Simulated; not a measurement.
**Collinear magnetic orders of MgMnGe**

A self-consistent run ends on one state, which hangs on the start. Several orders of MgMnGe are therefore started and their energies compared.

Calculated with an electronic-structure code; PBE; plane-wave spin-polarised DFT, collinear, default PAW files, self-consistent single point.

## Step 1: Set-up

It takes space group P4/nmm (No. 129, tetragonal). Conventional cell: a = 3.970 Å, b = 3.970 Å, c = 6.552 Å, α = 90.00°, β = 90.00°, γ = 90.00°. Nearest to Mg lie 5 Ge at 2.71 to 2.87 Å and 4 Mn at 2.97 Å. Nearest to Mn lie 4 Ge at 2.57 Å and 4 Mn at 2.81 Å and 4 Mg at 2.97 Å. Ge has 4 Mn at 2.57 Å and 5 Mg at 2.71 to 2.87 Å nearest. Farther neighbours are not listed.

## Step 2: Start 1: ferro ++

The first start has every moment pointing the same way.

input.yaml

```yaml
crystal:
  lattice:
    - [3.97, 0.0, 0.0]
    - [0.0, 3.97, 0.0]
    - [0.0, 0.0, 6.552]
  atoms:
    - { symbol: Mg, position: [0.5, 0.0, 0.1623] }
    - { symbol: Mg, position: [0.0, 0.5, 0.8377] }
    - { symbol: Mn, position: [0.0, 0.0, 0.5], spin: 3.5 }
    - { symbol: Mn, position: [0.5, 0.5, 0.5], spin: 3.5 }
    - { symbol: Ge, position: [0.5, 0.0, 0.7483] }
    - { symbol: Ge, position: [0.0, 0.5, 0.2517] }
magnetization:
  spin_polarized: true
kpoints:
  mp_grid: { grid: [12, 12, 8] }
hamiltonian:
  xc: pbe
scf:
  occupations: { method: fermi_dirac, width: 0.1 }
  lower_state_search: "off"
checkpoint:
  write: ground.run
  compress: false
  write_wavefunctions: false
  write_every: 100000
```

On the command line:

```bash
dft run input.yaml --threads 4 --pin off --max-ram 8192MiB --backend cpu --events-out ev --progress --plain --runs-dir out
```

Numbers of over 12 decimals in the logs are rounded to 6 here.

The program printed:

```text
Engine: dft, x86_64-unknown-linux-gnu
Pseudopotentials: kind: paw
Pseudopotential: Mg, paw, valence charge 10, recommended cutoff 420 eV (normal), Mg.paw
Pseudopotential: Mn, paw, valence charge 15, recommended cutoff 420 eV (normal), Mn.paw
Pseudopotential: Ge, paw, valence charge 14, recommended cutoff 420 eV (normal), Ge.paw
Functional definition: PBE
  parameter kappa = 0.804
  parameter beta = 0.066725
  exchange = pbe_x(kappa = kappa, mu = beta*pi^2/3)
  correlation = pbe_c(beta = beta)
Crystal: 6 atoms, lattice volume = 103.265 Å³
Basis set: ecut = 420 eV, 2045 PW (Γ)
Bands: 51, of which v1, the nominal top of the filled ones, is band 39 counted from 1 (38 counted from 0)
Symmetry: 16 space group operations
Space group: P4/nmm (ITA 129), of the structure as read, at distance tolerance 4.7e-5 Å
Magnetic group: BNS 129.411 (UNI 1071), of the structure as read, at distance tolerance 4.7e-5 Å
k-points: 140 of 1152
Non-local potential: Mg, projectors of the file, l = 0: 3, l = 1: 2, l = 2: 1
Non-local potential: Mn, projectors of the file, l = 0: 3, l = 1: 2, l = 2: 3, l = 3: 1
Non-local potential: Ge, projectors of the file, l = 0: 2, l = 1: 2, l = 2: 3, l = 3: 1
PAW form: soft (Blöchl's): semilocal exchange-correlation on the pseudo side does not see the compensation charge
PAW one-centre angular grid: Mg, 110 points (default); XC on 64 Gauss nodes
PAW one-centre angular grid: Mn, 590 points (default); XC on 64 Gauss nodes
PAW one-centre angular grid: Ge, 590 points (default); XC on 64 Gauss nodes
Initial density: superposition of atomic densities (chi_scale 0.1, normalization cell, long waves kept (reshape's long-wave potential 0.05 eV rms))
Starting moments: Σ|m| = 7 μB on 2 of 6 sites
Initial wavefunctions: pseudopotential atomic-orbital guess
Functional: x = pbe(κ = 0.804, μ = 0.219515), c = pbe(β = 0.066725)
SCF iter   1: F=—  HF=-20241.740825 eV  |F-HF|=—  |Δ(HF+E_count)|=         —  Δρ=1.40e-1 (↑5.10e-2 ↓1.40e-1)  dr2=6.99e1  dr2_m=2.22e0  M=3.924 μB ∫|m|=4.861 μB  β_m=0.30  ethr=3.10e-3  ⟨swp⟩=6.0  Hψ=46463  notcnv=0  defer=60
preconditioner: auto → Kerker (q_TF=auto, 2.604 Å⁻¹)  [metal: Δε(μ)=0.001 eV  Ē_g=15.277 eV  σ=0.100 eV  W_gap=0.00  n_scr=36 (ndim 8)  ℏωp=24.8 eV  f_vac=0.000  D(μ)=6.10/eV (n_scr^D=50)]
spin=Collinear: Kerker preconditioning applied to the charge; magnetization (m = ρ↑ − ρ↓) channel mixes plain (no charge-response kernel on spin).
SCF iter   2: F=—  HF=-20237.626046 eV  |F-HF|=—  |Δ(HF+E_count)|=    4.11e0  Δρ=6.30e-2 (↑6.30e-2 ↓2.19e-2)  dr2=5.21e0  dr2_m=9.49e-1  M=5.181 μB ∫|m|=5.958 μB  β_m=0.30  ethr=3.10e-3  ⟨swp⟩=3.4  Hψ=32519  notcnv=0  defer=688
Mixer restart at iter 2: flushing history
spin-set hold released at iteration 2 (the charge has settled, or the pull on large starting moments outlasts its swing): the magnetisation degrees of freedom join the quasi-Newton model from the next iteration; the mixer history was flushed
SCF iter   3: F=—  HF=-20237.018643 eV  |F-HF|=—  |Δ(HF+E_count)|=   6.07e-1  Δρ=2.65e-2 (↑2.09e-2 ↓2.65e-2)  dr2=4.80e0  dr2_m=3.62e-1  M=5.043 μB ∫|m|=5.926 μB  β_m=0.37  ethr=3.10e-3  ⟨swp⟩=2.3  Hψ=26028  notcnv=0  defer=622
SCF iter   4: F=—  HF=-20236.767917 eV  |F-HF|=—  |Δ(HF+E_count)|=   2.51e-1  Δρ=2.12e-2 (↑2.12e-2 ↓1.76e-2)  dr2=2.63e0  dr2_m=2.39e-1  M=4.948 μB ∫|m|=5.846 μB  β_m=0.40  ethr=3.10e-3  ⟨swp⟩=2.0  Hψ=16246  notcnv=0  defer=624
SCF iter   5: F=—  HF=-20236.466497 eV  |F-HF|=—  |Δ(HF+E_count)|=   3.01e-1  Δρ=1.40e-2 (↑1.40e-2 ↓6.06e-3)  dr2=6.13e-1  dr2_m=5.02e-2  M=4.769 μB ∫|m|=5.680 μB  β_m=0.70  ethr=3.10e-3  ⟨swp⟩=2.2  Hψ=17012  notcnv=0  defer=631
SCF iter   6: F=—  HF=-20236.335651 eV  |F-HF|=—  |Δ(HF+E_count)|=   1.31e-1  Δρ=4.47e-3 (↑4.47e-3 ↓2.13e-3)  dr2=5.91e-2  dr2_m=1.72e-3  M=4.646 μB ∫|m|=5.560 μB  β_m=0.68  ethr=7.85e-4  ⟨swp⟩=2.9  Hψ=21716  notcnv=0  defer=585
SCF iter   7: F=—  HF=-20236.331614 eV  |F-HF|=—  |Δ(HF+E_count)|=   4.04e-3  Δρ=2.72e-3 (↑2.72e-3 ↓8.53e-4)  dr2=1.71e-2  dr2_m=1.04e-3  M=4.664 μB ∫|m|=5.567 μB  β_m=0.75  ethr=7.57e-5  ⟨swp⟩=2.1  Hψ=22002  notcnv=0  defer=565
SCF iter   8: F=—  HF=-20236.330596 eV  |F-HF|=—  |Δ(HF+E_count)|=   1.02e-3  Δρ=1.27e-3 (↑1.27e-3 ↓3.74e-4)  dr2=1.93e-3  dr2_m=5.10e-4  M=4.689 μB ∫|m|=5.586 μB  β_m=0.80  ethr=2.20e-5  ⟨swp⟩=1.5  Hψ=16271  notcnv=0  defer=565
SCF iter   9: F=—  HF=-20236.330537 eV  |F-HF|=—  |Δ(HF+E_count)|=   5.86e-5  Δρ=5.12e-4 (↑1.15e-4 ↓5.12e-4)  dr2=1.99e-4  dr2_m=7.49e-5  M=4.714 μB ∫|m|=5.610 μB  β_m=0.90  ethr=2.48e-6  ⟨swp⟩=2.0  Hψ=20105  notcnv=0  defer=565
SCF iter  10: F=—  HF=-20236.330610 eV  |F-HF|=—  |Δ(HF+E_count)|=   7.27e-5  Δρ=1.85e-4 (↑1.85e-4 ↓5.03e-5)  dr2=5.13e-5  dr2_m=7.73e-6  M=4.726 μB ∫|m|=5.626 μB  β_m=0.95  ethr=2.55e-7  ⟨swp⟩=2.2  Hψ=18599  notcnv=0  defer=565
SCF iter  11: F=—  HF=-20236.330612 eV  |F-HF|=—  |Δ(HF+E_count)|=   2.56e-6  Δρ=1.15e-4 (↑1.15e-4 ↓4.61e-5)  dr2=2.49e-5  dr2_m=2.00e-6  M=4.729 μB ∫|m|=5.630 μB  β_m=0.97  ethr=6.57e-8  ⟨swp⟩=1.2  Hψ=14339  notcnv=0  defer=565
SCF iter  12: F=—  HF=-20236.330611 eV  |F-HF|=—  |Δ(HF+E_count)|=   1.05e-6  Δρ=3.18e-5 (↑3.18e-5 ↓8.26e-6)  dr2=1.38e-6  dr2_m=1.95e-7  M=4.732 μB ∫|m|=5.632 μB  β_m=0.97  ethr=3.19e-8  ⟨swp⟩=1.5  Hψ=14250  notcnv=0  defer=565
SCF iter  13: F=—  HF=-20236.330611 eV  |F-HF|=—  |Δ(HF+E_count)|=   1.13e-7  Δρ=2.14e-5 (↑2.14e-5 ↓1.99e-5)  dr2=2.02e-6  dr2_m=3.12e-9  M=4.732 μB ∫|m|=5.633 μB  β_m=0.97  ethr=1.77e-9  ⟨swp⟩=2.0  Hψ=24463  notcnv=0  defer=565
SCF iter  14: F=—  HF=-20236.330611 eV  |F-HF|=—  |Δ(HF+E_count)|=   1.67e-7  Δρ=9.35e-6 (↑9.35e-6 ↓6.36e-6)  dr2=2.74e-7  dr2_m=2.45e-9  M=4.732 μB ∫|m|=5.633 μB  β_m=0.97  ethr=1.77e-9  ⟨swp⟩=2.0  Hψ=16038  notcnv=0  defer=565
SCF iter  15: F=-20236.330611 eV  HF=-20236.330611 eV  |F-HF|=1.85e-8  |Δ(HF+E_count)|=   2.81e-8  Δρ=2.66e-6 (↑2.66e-6 ↓1.61e-6)  dr2=2.06e-8  dr2_m=3.15e-10  M=4.732 μB ∫|m|=5.633 μB  ethr=1.28e-10  ⟨swp⟩=2.0  Hψ=26433  notcnv=0
SCF 1 converged in 15 iterations: F = -20236.330611 eV  dr2 = 2.06e-8
  greatest PAW one-centre occupation: 1.001 electrons in one spin orbital (limit 2), on the Mn atom at site 3 (counted from 0), in its partial waves of l = 1
SCF converged after 15 iterations
Magnetization: 4.7323 μB (41.3662 up, 36.6338 down)
Absolute magnetization: 5.6396 μB (∫|ρ↑−ρ↓|, with the PAW one-centre terms)
Spin contamination: 0.2833 ħ² per cell (⟨S²⟩ above its minimum at these occupations)
Per-site moments (μB) at R_I (Å): [(-0.024025, 1.1189178), (-0.024025, 1.1189178), (2.457434, 1.058680), (2.457434, 1.058680), (-0.096353, 1.058680), (-0.096353, 1.058680)]
Free energy (F): -20236.330611 eV
Harris-Foulkes:  -20236.330611 eV  (|F-HF|=1.85e-8)
Internal energy: -20236.202476 eV  (E = F + TS)
E sigma→0 (E₀):  -20236.266543 eV
Entropy (-TS):   -0.128136 eV (-21.356 meV/atom)
Fermi energy:    10.606874 eV
--- Per-component energies (eV) ---
  E_band       = -1438.484274
  E_kinetic    = 984.143365
  E_local      = -12484.495864  (includes V_loc(G=0)·N_el)
  E_nonlocal   = 1515.261051
  E_hartree    = 5163.715184
  E_xc         = -436.263752
  E_vxc        = -494.865578  (∫ρ·V_xc dr)
  E_paw        = -7228.437988  (= ΣΔE_a)
  E_vpaw       = -1285.948173  (= ΣTr[D̂ρ^β])
  E_aug_tail   = 0.000528  (compensation charges beyond the density's cutoff)
  E_ewald      = -7750.124998
  E_smearing   = -0.128136  (= −TS)
  E_closure    = 0.000000  (closes the sum)
  Σ components = -20236.330611   (vs F -20236.330611, Δ=0.00e0)
```

Run time: 12 s. Hardware: 4 threads of Intel Xeon 6975P-C (Granite Rapids), shared host; peak memory 1.1 GiB; 47 s of CPU time.

The column dr2 measures how far the density is from self-consistency, as an energy; F and HF (Harris–Foulkes) agree once it is small.

Site moment by atom:

| atom | site moment (μB) |
| --- | --- |
| Mg1 | -0.02 |
| Mg2 | -0.02 |
| Mn3 | 2.46 |
| Mn4 | 2.46 |
| Ge5 | -0.10 |
| Ge6 | -0.10 |

The run ends ferromagnetic, with moments up to 2.46 μB.

## Step 3: Run 2 (antiferro +−)

Opposed moments come next; the k mesh has the same density, so that energies compare.

input.yaml: that of step 2 with these lines changed.

```diff
@@ -9,3 +9,3 @@
     - { symbol: Mn, position: [0.0, 0.0, 0.5], spin: 3.5 }
-    - { symbol: Mn, position: [0.5, 0.5, 0.5], spin: 3.5 }
+    - { symbol: Mn, position: [0.5, 0.5, 0.5], spin: -3.5 }
     - { symbol: Ge, position: [0.5, 0.0, 0.7483] }
@@ -26 +26,6 @@
   write_every: 100000
+output:
+  write_density: true
+  write_potential: true
+  elf: true
+  volumetric_format: npy
```

The program printed:

```text
[...]
Crystal: 6 atoms, lattice volume = 103.265 Å³
Basis set: ecut = 420 eV, 2045 PW (Γ)
Bands: 51, of which v1, the nominal top of the filled ones, is band 39 counted from 1 (38 counted from 0)
Symmetry: 8 space group operations
[...]
k-points: 140 of 1152 (time reversal used)
[...]
Starting moments: Σ|m| = 7 μB on 2 of 6 sites
Starting magnetic order: antiferromagnet; an inversion exchanges its spin sublattices: spin-degenerate at every k-point
[...]
SCF iter   1: F=—  HF=-20241.811101 eV  |F-HF|=—  |Δ(HF+E_count)|=         —  Δρ=1.07e-1 (↑1.07e-1 ↓1.07e-1)  dr2=7.22e1  dr2_m=2.30e0  M=0.000 μB ∫|m|=4.766 μB  β_m=0.30  ethr=3.10e-3  ⟨swp⟩=5.5  Hψ=45827  notcnv=0  defer=250
[...]
SCF iter  17: F=-20236.431564 eV  HF=-20236.431565 eV  |F-HF|=7.78e-8  |Δ(HF+E_count)|=   1.25e-7  Δρ=4.03e-6 (↑4.03e-6 ↓4.02e-6)  dr2=8.19e-8  dr2_m=2.75e-10  M=0.000 μB ∫|m|=6.680 μB  ethr=1.83e-11  ⟨swp⟩=1.0  Hψ=40596  notcnv=0
SCF 1 converged in 17 iterations: F = -20236.431564 eV  dr2 = 8.19e-8
[...]
SCF converged after 17 iterations
an eigenvalue changed by more than its tolerance at an iteration that met the thresholds in force, so the SCF went on 2 times, its first undamped step at iteration 15: the last check found none over its tolerance
Magnetization: 0.0000 μB (39.0000 up, 39.0000 down)
Absolute magnetization: 6.6845 μB (∫|ρ↑−ρ↓|, with the PAW one-centre terms)
[...]
Per-site moments (μB) at R_I (Å): [(-1.4350524598017574e-6, 1.1189178), (-1.4350524605211431e-6, 1.1189178), (2.944480, 1.058680), (-2.944451, 1.058680), (-2.2302526339170475e-6, 1.058680), (-2.230252634699193e-6, 1.058680)]
Free energy (F): -20236.431564 eV
[...]
Internal energy: -20236.326168 eV  (E = F + TS)
E sigma→0 (E₀):  -20236.378866 eV
Entropy (-TS):   -0.105396 eV (-17.566 meV/atom)
Fermi energy:    10.769944 eV
[...]
--- Band table (eV; the first three rows and the last of 280) ---
  k-point 0 ↑: bands = [... 35 lower, 9.4441, 10.8659, 10.8659, 10.8783, 11.2039, 11.2455, 12.1558, 12.7928, ... 8 higher]
  k-point 1 ↑: bands = [... 35 lower, 9.4920, 10.6657, 10.8641, 10.8641, 11.1783, 11.2345, 12.1558, 13.0811, ... 8 higher]
  k-point 2 ↑: bands = [... 35 lower, 9.6117, 10.1555, 10.8586, 10.8586, 11.1526, 11.2903, 12.1560, 13.2586, ... 8 higher]
  k-point 139 ↓: bands = [... 35 lower, 8.4501, 8.4784, 8.7932, 9.1591, 11.0304, 11.0304, 11.8090, 12.4273, ... 8 higher]
```

Wall time 31 s (4 threads); peak memory 1.2 GiB.

Site moment by atom:

| atom | site moment (μB) |
| --- | --- |
| Mg1 | 0.00 |
| Mg2 | 0.00 |
| Mn3 | 2.94 |
| Mn4 | -2.94 |
| Ge5 | 0.00 |
| Ge6 | 0.00 |

The run ends antiferromagnetic, with moments up to 2.94 μB, 16.8 meV an atom below the first run in free energy.

Spin density in the ac plane at fractional y = 0.000, with atoms of Mg and Mn and Ge within 0.2 Å of it.

Values in e/Å³, 23 rows by 14 columns, each cell a mean:
```
0.0 0.0 0.0 0.0 0.0 0.0 0.0 0.0 0.0 0.0 0.0 0.0 0.0 0.0
0.0 0.0 0.0 0.0 0.0 0.0 0.0 0.0 0.0 0.0 0.0 0.0 0.0 0.0
0.0 0.0 0.0 0.0 0.0 0.0 0.0 0.0 0.0 0.0 0.0 0.0 0.0 0.0
0.0 0.0 0.0 0.0 0.0 0.0 0.0 0.0 0.0 0.0 0.0 0.0 0.0 0.0
0.0 0.0 0.0 0.0 0.0 0.0 0.0 0.0 0.0 0.0 0.0 0.0 0.0 0.0
0.0 0.0 0.0 0.0 0.0 0.0 0.0 0.0 0.0 0.0 0.0 0.0 0.0 0.0
0.0 0.0 0.0 0.0 0.0 0.0 0.0 0.0 0.0 0.0 0.0 0.0 0.0 0.0
0.1 0.1 0.0 0.0 0.0 0.0 0.0 0.0 0.0 0.0 0.0 0.0 0.1 0.1
0.4 0.3 0.1 0.0 0.0 0.0 0.0 0.0 0.0 0.0 0.0 0.1 0.2 0.3
1.9 1.1 0.4 0.1 0.0 0.0 0.0 0.0 0.0 0.0 0.1 0.2 0.6 1.3
4.5 2.7 0.8 0.2 0.1 0.0 0.0 0.0 0.0 0.0 0.1 0.3 1.3 3.2
5.1 3.0 0.9 0.2 0.1 0.0 0.0 0.0 0.0 0.0 0.1 0.4 1.4 3.6
2.5 1.5 0.5 0.2 0.1 0.0 0.0 0.0 0.0 0.0 0.1 0.2 0.7 1.8
0.7 0.5 0.2 0.1 0.0 0.0 0.0 0.0 0.0 0.0 0.1 0.1 0.3 0.6
0.2 0.1 0.1 0.0 0.0 0.0 0.0 0.0 0.0 0.0 0.0 0.1 0.1 0.1
0.0 0.0 0.0 0.0 0.0 0.0 0.0 0.0 0.0 0.0 0.0 0.0 0.0 0.0
0.0 0.0 0.0 0.0 0.0 0.0 0.0 0.0 0.0 0.0 0.0 0.0 0.0 0.0
0.0 0.0 0.0 0.0 0.0 0.0 0.0 0.0 0.0 0.0 0.0 0.0 0.0 0.0
0.0 0.0 0.0 0.0 0.0 0.0 0.0 0.0 0.0 0.0 0.0 0.0 0.0 0.0
0.0 0.0 0.0 0.0 0.0 0.0 0.0 0.0 0.0 0.0 0.0 0.0 0.0 0.0
0.0 0.0 0.0 0.0 0.0 0.0 0.0 0.0 0.0 0.0 0.0 0.0 0.0 0.0
0.0 0.0 0.0 0.0 0.0 0.0 0.0 0.0 0.0 0.0 0.0 0.0 0.0 0.0
0.0 0.0 0.0 0.0 0.0 0.0 0.0 0.0 0.0 0.0 0.0 0.0 0.0 0.0
```
Columns run along a (4.0 Å), rows up along c (6.6 Å). Atoms in or near the plane, at fractional coordinates: Mg at (0.50, 0.16), Mn at (0.00, 0.50), Ge at (0.50, 0.75).

Valence density in the ac plane at fractional y = 0.000, with atoms of Mg and Mn and Ge within 0.2 Å of it. It is the smooth field of the valence electrons, not physical close to the nuclei.

Ten steps, logarithmic in the rise over the least value, from '_' (0 e/Å³) to '@' (45 e/Å³), each cell a mean:
```
____________________________
____________......__________
__________....::....________
________..::====--::..______
________..==##%%**--..______
______..::++%%@@%%==..______
______....==##%%**--..______
....__....::--==--......__..
--::......................::
**++--..____________....==++
%%##==..______________::++##
%%##==..______________::++##
##**--..______________..==**
==--..________________..::--
....______________________..
____________________________
____________::::..__________
__________::++**++..________
________..==##%%##--________
__________==##%%##--________
__________::++**==..________
____________......__________
____________________________
```
Columns run along a (4.0 Å), rows up along c (6.6 Å). Atoms in or near the plane, at fractional coordinates: Mg at (0.50, 0.16), Mn at (0.00, 0.50), Ge at (0.50, 0.75).

ELF in the ac plane at fractional y = 0.000, with atoms of Mg and Mn and Ge within 0.2 Å of it. It is the smooth field of the valence electrons, not physical close to the nuclei.

Values, 23 rows by 14 columns, each cell a mean:
```
0.09 0.12 0.24 0.42 0.60 0.71 0.73 0.73 0.73 0.68 0.56 0.36 0.19 0.11
0.11 0.16 0.31 0.51 0.66 0.70 0.69 0.68 0.69 0.70 0.63 0.46 0.25 0.14
0.15 0.22 0.40 0.56 0.58 0.51 0.47 0.45 0.48 0.54 0.59 0.52 0.33 0.19
0.20 0.28 0.45 0.53 0.47 0.37 0.25 0.20 0.28 0.41 0.49 0.53 0.39 0.25
0.24 0.33 0.49 0.50 0.40 0.21 0.06 0.03 0.08 0.29 0.43 0.51 0.44 0.30
0.26 0.34 0.50 0.49 0.37 0.15 0.02 0.02 0.03 0.23 0.41 0.51 0.45 0.31
0.21 0.28 0.45 0.50 0.40 0.21 0.06 0.02 0.08 0.29 0.44 0.51 0.40 0.25
0.15 0.17 0.29 0.46 0.45 0.36 0.25 0.21 0.28 0.39 0.47 0.42 0.23 0.16
0.31 0.25 0.20 0.31 0.45 0.43 0.38 0.36 0.39 0.45 0.43 0.26 0.20 0.27
0.66 0.55 0.30 0.18 0.31 0.45 0.45 0.44 0.45 0.42 0.26 0.19 0.39 0.59
0.85 0.75 0.44 0.18 0.20 0.35 0.40 0.41 0.39 0.30 0.17 0.23 0.56 0.79
0.88 0.78 0.47 0.19 0.17 0.27 0.31 0.32 0.31 0.24 0.15 0.25 0.59 0.81
0.73 0.63 0.36 0.17 0.18 0.26 0.29 0.29 0.29 0.24 0.16 0.20 0.46 0.67
0.43 0.35 0.21 0.16 0.23 0.29 0.30 0.29 0.30 0.28 0.21 0.16 0.25 0.38
0.16 0.15 0.17 0.23 0.30 0.28 0.23 0.20 0.24 0.30 0.28 0.21 0.15 0.16
0.17 0.19 0.24 0.29 0.26 0.13 0.07 0.06 0.08 0.17 0.28 0.28 0.22 0.18
0.25 0.26 0.29 0.25 0.10 0.08 0.19 0.23 0.16 0.07 0.14 0.28 0.29 0.26
0.25 0.26 0.26 0.15 0.07 0.25 0.39 0.39 0.38 0.17 0.07 0.19 0.27 0.26
0.21 0.22 0.20 0.08 0.11 0.37 0.33 0.25 0.37 0.30 0.06 0.12 0.22 0.21
0.16 0.17 0.15 0.06 0.10 0.37 0.35 0.27 0.38 0.30 0.06 0.09 0.17 0.16
0.12 0.13 0.13 0.08 0.06 0.24 0.38 0.39 0.37 0.16 0.05 0.10 0.14 0.12
0.09 0.10 0.14 0.15 0.09 0.07 0.14 0.17 0.12 0.07 0.11 0.15 0.13 0.10
0.08 0.10 0.17 0.27 0.32 0.27 0.21 0.19 0.22 0.30 0.32 0.24 0.14 0.09
```
Columns run along a (4.0 Å), rows up along c (6.6 Å). Atoms in or near the plane, at fractional coordinates: Mg at (0.50, 0.16), Mn at (0.00, 0.50), Ge at (0.50, 0.75).

(Continued in part 2 of 2.)

[Logs and program files are shortened in this print: banners, set-up blocks, solver, clock and traceback lines can be left out without a mark of their own.]

[Logs are printed without paths, hosts, clocks, repeated set-up lines and the standing remarks that a program may print on its own settings, such as how far it seeks lower states.]

[Hosts, paths, dates, database ids (printed as entryN), source tags and the programs' standing remarks are cut or masked in the printed files.]

[Where a cell is said to come from a database of computed structures, the database is the Materials Project.]
